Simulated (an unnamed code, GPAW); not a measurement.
# InGaSeS (model structure): what the settings do to the optical spectrum

How far do the settings move the optical read-outs of InGaSeS (model structure)? The structure is a model built here, which may or may not match a known phase. The cell is first relaxed with the unnamed code.

Main program and level: GPAW 26.7.0; DFT, PBE, plane-wave PAW (GPAW data sets), scalar-relativistic, RPA, optical limit.

### 1. Set-up

The cell holds 4 atoms: 1 In, 1 Se, 1 Ga and 1 S. Cell: a = 3.870 Å, b = 3.870 Å, c = 33.588 Å, α = 90.0°, β = 90.0°, γ = 120.0°. The Ga of the upper face replaced by In in a single layer of Ga2SeS. Vacuum lies along c. The height across the vacuum is the one that the program set for its solve, not the one typed.

### 2. Relaxation

Spectra hang on bond lengths, so the cell is first brought to its minimum.

This step: DFT, PBE, plane-wave PAW, default files, scalar-relativistic, relaxation (unnamed code).

input.yaml reads:

```yaml
crystal:
  lattice:
    - [3.8702426644, 0.0, 0.0]
    - [-1.9351213322, 3.3517284662, 0.0]
    - [0.0, 0.0, 20.71316188]
  atoms:
    - { symbol: In, position: [0.6666666667, 0.3333333333, 0.56640308] }
    - { symbol: Se, position: [0.0, 0.0, 0.38186133] }
    - { symbol: Ga, position: [0.6666666667, 0.3333333333, 0.44242972] }
    - { symbol: S, position: [0.0, 0.0, 0.61813867] }
  periodic: [true, true, false]
kpoints:
  mp_grid: { grid: [7, 7, 1] }
scf:
  occupations: { method: fermi_dirac, width: 0.05 }
hamiltonian:
  xc: pbe
output:
  forces: true
  stress: true
relax:
  f_tol: 0.02
  max_steps: 50
  cell: {}
```

The run is started by

```sh
$ dft run input.yaml --threads 1 --pin off --max-ram 4096MiB --backend cpu --events-out ev --progress --plain --runs-dir out
```

Numbers of over 12 decimals in the logs are rounded to 6 here.

What it wrote:

```text
[...]
cell:  # Å, volume = 435.2124 Å³
    - [3.868054, 0, 0]
    - [-1.934027, 3.349833, 0]
    - [0, 0, 33.588102]
  atoms:
    - { symbol: In, position: [0.666667, 0.333333, 0.348850] }
    - { symbol: Se, position: [2.3129646344203312e-17, 4.625929271425604e-18, 0.235428] }
    - { symbol: Ga, position: [0.666667, 0.333333, 0.269869] }
    - { symbol: S, position: [2.3129646344203312e-17, 4.6259292714255995e-18, 0.384663] }
[key lines of the parts left out:]
SCF converged after 8 iterations
Free energy (F): -15754.216042 eV
Fermi energy:    -5.217355 eV
P = ½ c Tr σ = -0.0472 N/m
```

It took 47 s on 1 thread of Arm Neoverse V2, shared host; peak memory 0.57 GiB.

With the open boundary the program solves in a cell lengthened to 33.6 Å along the normal; volumes below are of that cell.

Relaxation path:

```
step  energy less that of the first step (eV)  largest force component (eV/Å)  volume (Å³)
   1                                   0.0000                          1.2288       435.70
   2                                  -0.0883                          0.6547       437.58
   3                                  -0.1161                          0.0361       435.72
   4                                  -0.1163                          0.0067       435.21
  5*                                  -0.1163                          0.0066       435.21
```

Relaxation steps marked * repeat the geometry before them on a plane-wave basis chosen anew for their cell, so energy and pressure can jump there.

The run keeps the 6 symmetry operations that it works with, so distortions that break them were not tested.

```
cell as run  before  after  change
      a (Å)   3.870  3.868  -0.1 %
      b (Å)   3.870  3.868  -0.1 %
```

The atoms that moved most (Å, along periodic axes as changes of fractional coordinates times the final cell, across vacuum about the mean position):

```
atom     dx     dy      dz  length
  S4  0.000  0.000   0.117   0.117
 Ga3  0.000  0.000  -0.100   0.100
 In1  0.000  0.000  -0.015   0.015
```

Final coordinates:

```xyz
4
Lattice="3.8681 0.0000 0.0000 -1.9340 3.3498 0.0000 0.0000 0.0000 33.5881" Properties=species:S:1:pos:R:3
In    1.9340    1.1166   11.7172
Se    0.0000    0.0000    7.9076
Ga    1.9340    1.1166    9.0644
S     0.0000    0.0000   12.9201
```

The relaxation ends with a largest force component of 0.0066 eV/Å.

### 3. Ground state

The self-consistent density comes first; it also tells whether there is a gap, which decides the occupations and the need for a Drude term.

This step: DFT, PBE, plane-wave PAW (GPAW data sets), scalar-relativistic, ground state (GPAW 26.7.0).

The cell differs from the one that the last finished run ended in (c 33.588 → 20.713 Å).

gs.py reads:

```python
from ase import Atoms
from ase.dft.bandgap import bandgap
from gpaw import GPAW, PW, FermiDirac

atoms = Atoms(['In', 'Se', 'Ga', 'S'],
              cell=[[3.868054306688, -0.000000000029, 0.000000000000],
                    [-1.934027153319, 3.349833292824, 0.000000000000],
                    [0.000000000000, 0.000000000000, 20.713161880000]],
              scaled_positions=[[0.666666666667, 0.333333333333, 0.562924676900],
                                [0.000000000000, 0.000000000000, 0.379001225500],
                                [0.666666666667, 0.333333333333, 0.434850391500],
                                [0.000000000000, 0.000000000000, 0.620998774500]],
              pbc=[True, True, False])
atoms.calc = GPAW(mode=PW(500), xc='PBE', kpts={'size': (7, 7, 1), 'gamma': True},
                  occupations=FermiDirac(0.05), maxiter=150, txt='gs.txt')
print('energy (eV)', atoms.get_potential_energy())
print('Fermi level (eV)', atoms.calc.get_fermi_level())
print('valence electrons', atoms.calc.get_number_of_electrons())
print('gap (eV)', bandgap(atoms.calc, output=None)[0])
print('direct gap (eV)', bandgap(atoms.calc, direct=True, output=None)[0])
atoms.calc.write('gs.gpw')
```

The run is started by

```sh
$ OMP_NUM_THREADS=1 python gs.py
```

What it wrote:

```text
__  _  _
 | _ |_)|_||  |
 |__||  | ||/\| - 26.7.0

Versions:
  Python: 3.12.14
  ASE:    3.29.0
  Numpy:  2.5.5
  Scipy:  1.18.1
  Libxc:  7.0.0

Input parameters:
  mode=PW(ecut=500.0),
  kpts=MonkhorstPack(size=(7, 7, 1), gamma=True),
  maxiter=150,
  occupations=Occupations(name='fermi-dirac', width=0.05, fixmagmom=False),
  xc=XC(name='PBE')

Diagonalizing LCAO Hamiltonian
Converting LCAO to pw mode

       S
[...]
|         19 |         3.529 |     0.000 |
|         20 |         4.155 |     0.000 |

Gap: 1.642 eV
Transition (v -> c):
  (s=0, k=1, n=13, [0.14, 0.00, 0.00]) -> (s=0, k=0, n=14, [0.00, 0.00, 0.00])
Direct/indirect transitions are different
Direct gap: 1.730 eV
Transition at: (s=0, k=0, n=13, [0.00, 0.00, 0.00])
vacuum-level: 3.791  # V

--- standard output ---
energy (eV) -15.501110
Fermi level (eV) -1.425012
valence electrons 28.0
gap (eV) 1.641639
direct gap (eV) 1.730467
[key lines of the parts left out:]
Converged in 11 steps
Free energy:     -15.501110
dipole moment: (-9.868365, -25.082042, -0.049184)  # |e|*Ang
```

Numbers from this step:

| Item | Value |
| --- | --- |
| energy | -15.50 eV |
| Fermi energy | -1.425 eV |
| gap on the k-mesh | 1.642 eV |
| direct gap on the mesh | 1.730 eV |
| electrons | 28 |

There is a gap, 1.64 eV on this mesh (points off the mesh can give less), so no carriers' term is needed.

### 4. Bands for the response

The response needs many more empty bands than the density does.

This step: DFT, PBE, plane-wave PAW (GPAW data sets), scalar-relativistic, bands at fixed density (GPAW 26.7.0).

nscf.py reads:

```python
from ase.dft.bandgap import bandgap
from gpaw import GPAW, FermiDirac

calc = GPAW('gs.gpw').fixed_density(kpts={'size': (24, 24, 1), 'gamma': True}, nbands=66, convergence={'bands': 60},
                                    occupations=FermiDirac(0.001), txt='nscf.txt')
print('gap (eV)', bandgap(calc, output=None)[0])
print('direct gap (eV)', bandgap(calc, direct=True, output=None)[0])
print('top band over the Fermi level (eV)', min(calc.get_eigenvalues(kpt=k)[59] for k in range(len(calc.get_ibz_k_points()))) - calc.get_fermi_level())
calc.write('full.gpw', mode='all')
```

The run is started by

```sh
$ OMP_NUM_THREADS=1 python nscf.py
```

What it wrote:

```text
Diagonalizing LCAO Hamiltonian
Converting LCAO to pw mode
convergence criteria:
- Maximum integral of absolute [eigenst]ate change: 4e-08 eV^2 / valence electron
maximum number of iterations: 150

SCF iterations
|iter     |      energy | eigst |  dens |
|iter:   1||             | +3.61 |       |
|iter:   2||             | +2.20 |       |
|iter:   3||             | +1.21 |       |
[...]
|iter:  14||             | -6.85 |       |
|iter:  15||             | -7.26 |       |
|iter:  16||             | -7.62c|       |
SCF steps: 16
  __  _  _
 | _ |_)|_||  |
 |__||  | ||/\| - 26.7.0

Versions:
  Python: 3.12.14
  ASE:    3.29.0
  Numpy:  2.5.5
  Scipy:  1.18.1
  Libxc:  7.0.0

Input parameters:
  mode=PW(ecut=500.0),
  convergence={'bands': 60},
  gpts=array([ 20,  20, 108]),
  kpts=MonkhorstPack(size=(24, 24, 1), gamma=True),
  maxiter=150,
  nbands=66,
  occupations=Occupations(name='fermi-dirac', width=0.001, fixmagmom=False),
  parallel={},
  xc=XC(name='PBE')

--- standard output ---
gap (eV) 1.638625
direct gap (eV) 1.730467
top band over the Fermi level (eV) 17.797175
```

Read-outs, printed or worked out from the files:

* gap on the k-mesh: 1.639 eV

### 5. Dielectric function, RPA

Transitions between filled and empty bands, summed over the zone, give the optical response, so mesh, band count and broadening shape it.

The induced potential is part of this response.

This step: DFT, PBE, plane-wave PAW (GPAW data sets), scalar-relativistic, RPA, optical limit (GPAW 26.7.0).

df.py reads:

```python
from gpaw.response.df import DielectricFunction

df = DielectricFunction('full.gpw', frequencies={'type': 'nonlinear', 'domega0': 0.03, 'omega2': 8},
                        ecut=30,
                        eta=0.05,
                        nbands=60,
                        truncation='2D',
                        txt='df.txt')
for direction in ['x', 'z']:
    df.get_polarizability(xc='RPA', direction=direction, filename=f'df_{direction}.csv')
```

The run is started by

```sh
$ OMP_NUM_THREADS=1 python df.py
```

What it wrote:

```text
Using integrator: PointIntegrator
NonLinearFrequencyDescriptor(from 0.000 to 34.099 eV, 412 points)
Nonperiodic BCs:  [False False  True]
Using integrator: PointIntegrator
NonLinearFrequencyDescriptor(from 0.000 to 34.099 eV, 412 points)
Nonperiodic BCs:  [False False  True]

Calculating chi0 body with:
    Ground state adapter containing:
    Number of spins: 1
    Number of kpoints: 576
    Number of irreducible kpoints: 61
    Number of completely occupied states: 14
    Number of partially occupied states: 14

    Linear response parametrization:
    q_c: [0.0, 0.0, 0.0]
[...]
Calculating chi0 optical extensions with:
    Ground state adapter containing:
    Number of spins: 1
    Number of kpoints: 576
    Number of irreducible kpoints: 61
    Number of completely occupied states: 14
    Number of partially occupied states: 14

    Linear response parametrization:
    Number of frequency points: 412
    Planewave cutoff: 30.0
    Number of bands: 60
    Number of planewaves: 97
    Broadening (eta): 0.05
Integrating chi0 head and wings.

Symmetries of q_c:
    Direct symmetries (Uq -> q): 6
    Indirect symmetries (TUq -> q): 6
In total 12 allowed symmetries.

61 groups of equivalent kpoints. 89.409722% reduction.

Integral kind: spectral function wings
```

Read-outs, printed or worked out from the files:

| Quantity | Value |
| --- | --- |
| static polarisability along x | 3.940 Å |

The absorbance of the free sheet, E ∥ x has structure finer than the step of the table below, so its rows give means over 0.5 eV, whole bins alone (the curve runs from 0 to 17.7 eV). Peaks (eV: height): 3.89: 19.2, 4.16: 18.9, 4.75: 22.4, 6.60: 15.2.

Sum at mesh points, not converged in k; values under the direct gap are tails of Lorentzian lines. Table of absorbance of the free sheet, E ∥ x by photon energy; means over each step:

photon energy (eV), absorbance of the free sheet, E ∥ x (%) and a bar:
```
      0.5        0.0 
      1.0        0.0 
      1.5        0.1 
      2.0        0.3 
      2.5        2.8 ####
      3.0        4.7 #######
      3.5        7.5 ############
      4.0       17.2 ###########################
      4.5       19.1 ##############################
      5.0       16.3 ##########################
      5.5       12.8 ####################
      6.0       11.5 ##################
      6.5       14.4 #######################
      7.0       13.4 #####################
      7.5       11.6 ##################
      8.0        8.7 ##############
      8.5        7.9 ############
      9.0        6.1 ##########
      9.5        6.7 ###########
     10.0        6.8 ###########
     10.5        6.4 ##########
     11.0        5.4 #########
     11.5        5.3 ########
     12.0        4.7 #######
     12.5        3.4 #####
     13.0        3.0 #####
     13.5        2.7 ####
     14.0        2.6 ####
     14.5        2.7 ####
     15.0        2.6 ####
     15.5        3.1 #####
     16.0        3.1 #####
     16.5        3.0 #####
     17.0        3.0 #####
```

### 6. Scissors of 2 eV

A scissors shift moves all empty bands up rigidly, as a cheap stand-in for the quasiparticle correction.

df.py, as its differences from that of step 5:

```diff
@@ -7,4 +7,5 @@
                         truncation='2D',
+                        eshift=2,
                         txt='df.txt')
-for direction in ['x', 'z']:
+for direction in ['x']:
     df.get_polarizability(xc='RPA', direction=direction, filename=f'df_{direction}.csv')
```

The run is started by

```sh
$ OMP_NUM_THREADS=1 python df.py
```

What it wrote:

```text
Using integrator: PointIntegrator
NonLinearFrequencyDescriptor(from 0.000 to 34.099 eV, 412 points)
Nonperiodic BCs:  [False False  True]
Using integrator: PointIntegrator
NonLinearFrequencyDescriptor(from 0.000 to 34.099 eV, 412 points)
Nonperiodic BCs:  [False False  True]

Calculating chi0 body with:
    Ground state adapter containing:
    Number of spins: 1
    Number of kpoints: 576
    Number of irreducible kpoints: 61
    Number of completely occupied states: 14
    Number of partially occupied states: 14

    Linear response parametrization:
    q_c: [0.0, 0.0, 0.0]
[...]
Calculating chi0 optical extensions with:
    Ground state adapter containing:
    Number of spins: 1
    Number of kpoints: 576
    Number of irreducible kpoints: 61
    Number of completely occupied states: 14
    Number of partially occupied states: 14

    Linear response parametrization:
    Number of frequency points: 412
    Planewave cutoff: 30.0
    Number of bands: 60
    Number of planewaves: 97
    Broadening (eta): 0.05
Integrating chi0 head and wings.

Symmetries of q_c:
    Direct symmetries (Uq -> q): 6
    Indirect symmetries (TUq -> q): 6
In total 12 allowed symmetries.

61 groups of equivalent kpoints. 89.409722% reduction.

Integral kind: spectral function wings
```

Read-outs, printed or worked out from the files:

| Property | Result |
| --- | --- |
| static polarisability along x | 2.808 Å |

The absorbance of the free sheet has structure finer than the step of the table below, so its rows give means over 0.5 eV, whole bins alone (the curve runs from 0 to 17.7 eV). Peaks (eV: height): base run 3.89: 19.2, 4.16: 18.9, 4.75: 22.4, 6.60: 15.2; scissors of 2 eV 6.18: 25.5, 6.71: 28.2, 8.58: 19.0.

The runs together. The absorbance of the free sheet by photon energy; means over each step:

```
photon energy (eV)  base run (%)  scissors of 2 eV (%)
               0.5       0.00391               0.00109
               1.0        0.0170               0.00429
               1.5        0.0519                0.0103
               2.0         0.277                0.0204
               2.5          2.84                0.0373
               3.0          4.70                0.0680
               3.5          7.55                 0.137
               4.0          17.2                 0.558
               4.5          19.1                  4.94
               5.0          16.3                  7.58
               5.5          12.8                  11.3
               6.0          11.5                  23.5
               6.5          14.4                  25.2
               7.0          13.4                  21.4
               7.5          11.6                  16.8
               8.0          8.65                  14.9
               8.5          7.95                  18.1
               9.0          6.08                  16.8
               9.5          6.74                  14.4
              10.0          6.84                  10.8
              10.5          6.43                  9.84
              11.0          5.42                  7.52
              11.5          5.33                  8.22
              12.0          4.69                  8.32
              12.5          3.39                  7.79
              13.0          3.03                  6.53
              13.5          2.72                  6.41
              14.0          2.63                  5.63
              14.5          2.72                  4.07
              15.0          2.64                  3.60
              15.5          3.09                  3.22
              16.0          3.07                  3.10
              16.5          3.01                  3.21
              17.0          2.96                  3.11
```

The static polarisability goes from 3.94 to 2.81 Å.

(Continued in part 2 of 2.)

[Machine, clock and banner lines and Python warnings are left out of the logs.]

[Logs are printed without paths, hosts, clocks, repeated set-up lines and the standing remarks that a program may print on its own settings, such as how far it seeks lower states.]

[Hosts, paths, dates, database ids (printed as entryN), source tags and the programs' standing remarks are cut or masked in the printed files.]
